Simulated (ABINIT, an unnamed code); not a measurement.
# MgTl (Pm-3m): from the cell to the phonon bands, part 3 of 3

How does MgTl (Pm-3m) vibrate, and is this structure a minimum?

ABINIT 10.8.3; DFT LDA, scalar-relativistic, plane waves, HGH norm-conserving pseudopotentials.

So far, highest frequency (cm⁻¹): step 6 (dispersion) 198. Also lowest frequency on the path (cm⁻¹): step 6 -14.7.

The database entry behind the starting cell differs from later determinations by our own check (0.1 to 0.3 % short, probably kX units), so it need not match the best structure at ambient conditions.

### 8. A second program

The same cell goes through another code, with its own cutoff. The potentials differ.

This step: DFT LDA, scalar-relativistic, plane waves, PseudoDojo norm-conserving pseudopotentials (unnamed code).

input.yaml

```yaml
crystal:
  lattice:
    - [3.4851613659, 0.0, 0.0]
    - [0.0, 3.4851613659, 0.0]
    - [0.0, 0.0, 3.4851613659]
  atoms:
    - { symbol: Mg, position: [0.0, 0.0, 0.0] }
    - { symbol: Tl, position: [0.5, 0.5, 0.5] }
kpoints:
  mp_grid: { grid: [10, 10, 10] }
hamiltonian:
  xc: lda
  pseudopotentials: { kind: nc, accuracy: standard }
scf:
  occupations: { method: methfessel_paxton, width: 0.27211 }
output:
  eigenvalues: true
phonons:
  method: dfpt
  qmesh: [2, 2, 2]
  temperatures: { t_max: 1000, t_step: 50 }
  qpath:
    path:
      - [[0.0, 0.0, 0.0], [0.0, 0.5, 0.0], [0.5, 0.5, 0.0], [0.0, 0.0, 0.0], [0.5, 0.5, 0.5], [0.0, 0.5, 0.0]]
      - [[0.5, 0.5, 0.5], [0.5, 0.5, 0.0]]
    npoints: 10
  electrical_resistivity: { temperatures: [77, 300], mesh: [20, 20, 20] }
```

Run with:

```sh
$ dft run input.yaml --threads 4 --pin off --max-ram 8192MiB --backend cpu --events-out ev --progress --plain --runs-dir out
```

What it wrote:

```text
Engine: dft, x86_64-unknown-linux-gnu
Pseudopotentials: kind: nc
Pseudopotential: Mg, nc, valence charge 10, recommended cutoff 1142.878222 eV (normal), Mg.nc.paw (PseudoDojo's, or run here from an input of PseudoDojo's; its table is named by hamiltonian.pseudopotentials.accuracy)
Pseudopotential: Tl, nc, valence charge 13, recommended cutoff 843.552974 eV (normal), Tl.nc.paw (PseudoDojo's, or run here from an input of PseudoDojo's; its table is named by hamiltonian.pseudopotentials.accuracy)
Functional definition: SPW92
  exchange = slater_x
  correlation = pw_c
Crystal: 2 atoms, lattice volume = 42.332 Å³
Basis set: ecut = 1142.878222 eV, 3743 PW (Γ), exchange–correlation on 80×80×80 points (8 copies of the dense FFT grid, shifted against one another)
Bands: 16, of which v1, the nominal top of the filled ones, is band 12 counted from 1 (11 counted from 0)
Symmetry: 48 space group operations
k-points: 56 of 1000
Non-local potential: Mg, projectors of the file, l = 0: 2, l = 1: 2
Non-local potential: Tl, projectors of the file, l = 0: 2, l = 1: 2, l = 2: 2
Initial density: superposition of atomic densities (chi_scale 0.1, normalization cell, long waves kept (reshape's long-wave potential 0.00 eV rms))
Initial wavefunctions: pseudopotential atomic-orbital guess
Functional: x = slater, c = lda
SCF iter   1: F=—  HF=-3264.501021 eV  |F-HF|=—  |Δ(HF+E_count)|=         —  Δρ=3.30e-2  dr2=4.49e-1  ethr=3.10e-3  ⟨swp⟩=5.7  Hψ=4684  notcnv=0
preconditioner: auto → none  [metal: Δε(μ)=0.067 eV  Ē_g=13.732 eV  σ=0.272 eV  W_gap=0.20  n_scr=6 (ndim 8)  ℏωp=22.1 eV  f_vac=0.000  D(μ)=0.57/eV (n_scr^D=0)  sad-step TF]
SCF iter   2: F=—  HF=-3264.371173 eV  |F-HF|=—  |Δ(HF+E_count)|=   1.30e-1  S|Δr|=    0.00e0  Δρ=1.61e-2  dr2=1.14e-1  ethr=1.95e-3  ⟨swp⟩=1.0  Hψ=1349  notcnv=0
SCF iter   3: F=—  HF=-3264.339981 eV  |F-HF|=—  |Δ(HF+E_count)|=   3.12e-2  S|Δr|=    0.00e0  Δρ=2.57e-3  dr2=1.07e-3  ethr=4.96e-4  ⟨swp⟩=2.0  Hψ=1161  notcnv=0  defer=1
SCF iter   4: F=—  HF=-3264.339911 eV  |F-HF|=—  |Δ(HF+E_count)|=   6.93e-5  S|Δr|=    0.00e0  Δρ=5.96e-4  dr2=7.84e-5  ethr=4.67e-6  ⟨swp⟩=2.9  Hψ=1686  notcnv=0  defer=2
SCF iter   5: F=—  HF=-3264.339876 eV  |F-HF|=—  |Δ(HF+E_count)|=   3.53e-5  S|Δr|=    0.00e0  Δρ=1.06e-4  dr2=3.00e-6  ethr=3.41e-7  ⟨swp⟩=2.1  Hψ=1495  notcnv=0  defer=2
SCF iter   6: F=—  HF=-3264.339873 eV  |F-HF|=—  |Δ(HF+E_count)|=   2.97e-6  S|Δr|=    0.00e0  Δρ=1.86e-5  dr2=7.33e-8  ethr=1.30e-8  ⟨swp⟩=2.0  Hψ=1213  notcnv=0  defer=2
SCF iter   7: F=—  HF=-3264.339868 eV  |F-HF|=—  |Δ(HF+E_count)|=   5.34e-6  S|Δr|=    0.00e0  Δρ=1.41e-6  dr2=4.05e-10  ethr=3.19e-10  ⟨swp⟩=2.0  Hψ=1413  notcnv=0  defer=2
[...]
E_smearing   = 0.001497  (= −TS)
  E_closure    = -0.000000  (closes the sum)
  Σ components = -3264.339868   (vs F -3264.339868, Δ=0.00e0)
--- Band table (eV; the first three rows and the last of 56) ---
  k-point 0: bands = [... 8 lower, -0.6523, 0.4895, 13.5101, 13.5101, 13.5101, 15.3619, 16.5668, 16.5668]
  k-point 1: bands = [... 8 lower, -0.6503, 0.6204, 12.0233, 13.6586, 13.6586, 15.8234, 16.6102, 17.8679]
  k-point 2: bands = [... 8 lower, -0.6453, 1.0215, 9.9323, 14.0888, 14.0888, 16.1856, 16.7346, 20.4203]
  k-point 55: bands = [... 8 lower, -0.3798, 7.5125, 10.4465, 10.4465, 10.4465, 13.2565, 13.2565, 13.2565]
--- Phonons (Γ-DFPT): 2 representative perturbations + reference (Σ response iterations 8) ---
  ASR residual: 5.871e-4 → 0.000e0 eV/Å²; symmetrization residual: 1.792e-7 eV/Å²
  ASR residual per site (eV/Å²): 5.87e-4 3.04e-6
  Γ frequencies (cm⁻¹): 0.00 0.00 0.00 174.53 174.53 174.53
--- Phonons (arbitrary-q DFPT): 4 irreducible q on the 2×2×2 mesh ---
  q = [0.0000, 0.0000, 0.0000] (star 1, of the zone-centre solve; hermiticity 1.47e-7, symmetrization 4.71e-14): -0.00 -0.00 -0.00 174.53 174.53 174.53
  q = [0.0000, 0.0000, -0.5000] (star 3, 4 solved perturbations in 684 linear systems a pass and spin channel, the states on 216 of 1000 k-point pairs; hermiticity 9.87e-10, symmetrization 5.00e-10): 51.79 51.79 81.37 154.33 154.33 189.04
  q = [0.0000, -0.5000, -0.5000] (star 3, 4 solved perturbations in 684 linear systems a pass and spin channel, the states on 216 of 1000 k-point pairs; hermiticity 2.48e-8, symmetrization 3.46e-13): 39.26 39.26 58.21 162.25 212.67 212.67
  q = [-0.5000, -0.5000, -0.5000] (star 1, 2 solved perturbations on 126 of 1000 k-point pairs; hermiticity 7.71e-12, symmetrization 4.03e-12): 60.62 60.62 60.62 173.00 173.00 173.00
  sum rule: each row above includes the acoustic sum rule's correction from the zone centre's row sums; it moved no ω² by more than (2.56 cm⁻¹)²
  mesh force constants: q→R imaginary residual 3.37e-17; ASR residual 5.871e-4 → 0.000e0 eV/Å²; symmetrization residual 3.109e-15 eV/Å²
  interpolated dispersion: 62 rows × 6 modes
  density of states and harmonic sums: on the 18×18×18 q-mesh, interpolated from the force constants of a 2×2×2 supercell (no non-analytic term)
  largest difference from the sums on the solved wave vectors: F 1.18e-1 eV, S 1.50e-4 and C_V 3.27e-5 eV/K
  zero-point energy: 0.042522 eV/cell   skipped modes (ω ≤ 0): 4, of them read as no rigid motion or as one in doubt: 1 (2.058e-3 modes/cell left out, lowest -1.63 cm⁻¹)   left out of the sums: 4.29e-4 of the cell's modes: C_V's classical limit lies that fraction below 3 k_B per atom; for a crystal, a wire or a layer, F and S can be off by more, and a phonons.interpolated_qmesh denser along its periods is the remedy for the sampling
Error: electrical resistivity: the mode of lowest frequency at the wavevector [0.0000, 0.0500, 0.0500] is imaginary, -1.53 cm⁻¹ (written negative): every mode at the wavevectors of the force constants' own supercell is real, and this one is interpolated between them; take force constants of more repeats (phonons.supercell, under dfpt phonons.qmesh), or, with a block electrical_resistivity or superconductivity, name a file of force constants under which the crystal is stable (phonons.electron_phonon_force_constants)
The harmonic force constants that this run solved are whole in <dir>
[key lines of the parts left out:]
SCF converged after 8 iterations
Free energy (F): -3264.339868 eV
Fermi energy:    10.963313 eV
```

Elapsed: 57 s, on 4 threads of AMD EPYC 9R45, shared host; peak memory 1.6 GiB.

The run ended with an error: “electrical resistivity: the mode of lowest frequency at the wavevector [0.0000, 0.0500, 0.0500] is imaginary, -1.53 cm⁻¹ (written negative): every mode at the wavevectors of the force constants' own supercell is real, and this one”.

The phonons were solved, but the coupling sums need a stable lattice.

### 9. Summary of results

| Quantity | Value |
| --- | --- |
| space group after relaxation | Pm-3m |
| volume per atom | 21.2 Å³ |
| highest optical zone-centre mode (no LO-TO term) | 160.8 cm⁻¹ |
| q mesh | 2×2×2 |
| lowest mode on the q mesh (acoustic ones at the zone centre apart) | 26.9 cm⁻¹ |
| imaginary modes on the q mesh | none |

What this shows: MgTl (Pm-3m) is dynamically stable on the 2×2×2 mesh; its spectrum reaches 198 cm⁻¹. At the LDA level the optical modes of MgTl (Pm-3m) at the zone centre lie at 161 cm⁻¹. The imaginary part of the path lies between the solved wavevectors, so it may come from the interpolation. These are harmonic frequencies at zero temperature: anharmonic shifts and linewidths and thermal expansion are left out. Spin-orbit coupling is left out, which can matter for the heavy elements here. The HGH files keep few electrons and have no core correction, which is cheap but rough for Mg and Tl. In a metal the frequencies hang on the k mesh and the smearing, most of all near Kohn anomalies. The runs are without spin polarisation, although the cell has an odd electron count or an open d or f shell, so a magnetic state was not tested. Electron-phonon sums were run after this but are left out, since no second program bore their λ out within 30 %; a λ that a log prints is not taken as a result. The q mesh stands for a supercell only 7.0 Å across, so branches between the solved wavevectors are rough.

[Host names and launcher messages were left out of these logs when they were recorded.]

[Logs are printed without paths, hosts, clocks, repeated set-up lines and the standing remarks that a program may print on its own settings, such as how far it seeks lower states.]

[Hosts, paths, dates, database ids (printed as entryN), source tags and the programs' standing remarks are cut or masked in the printed files.]
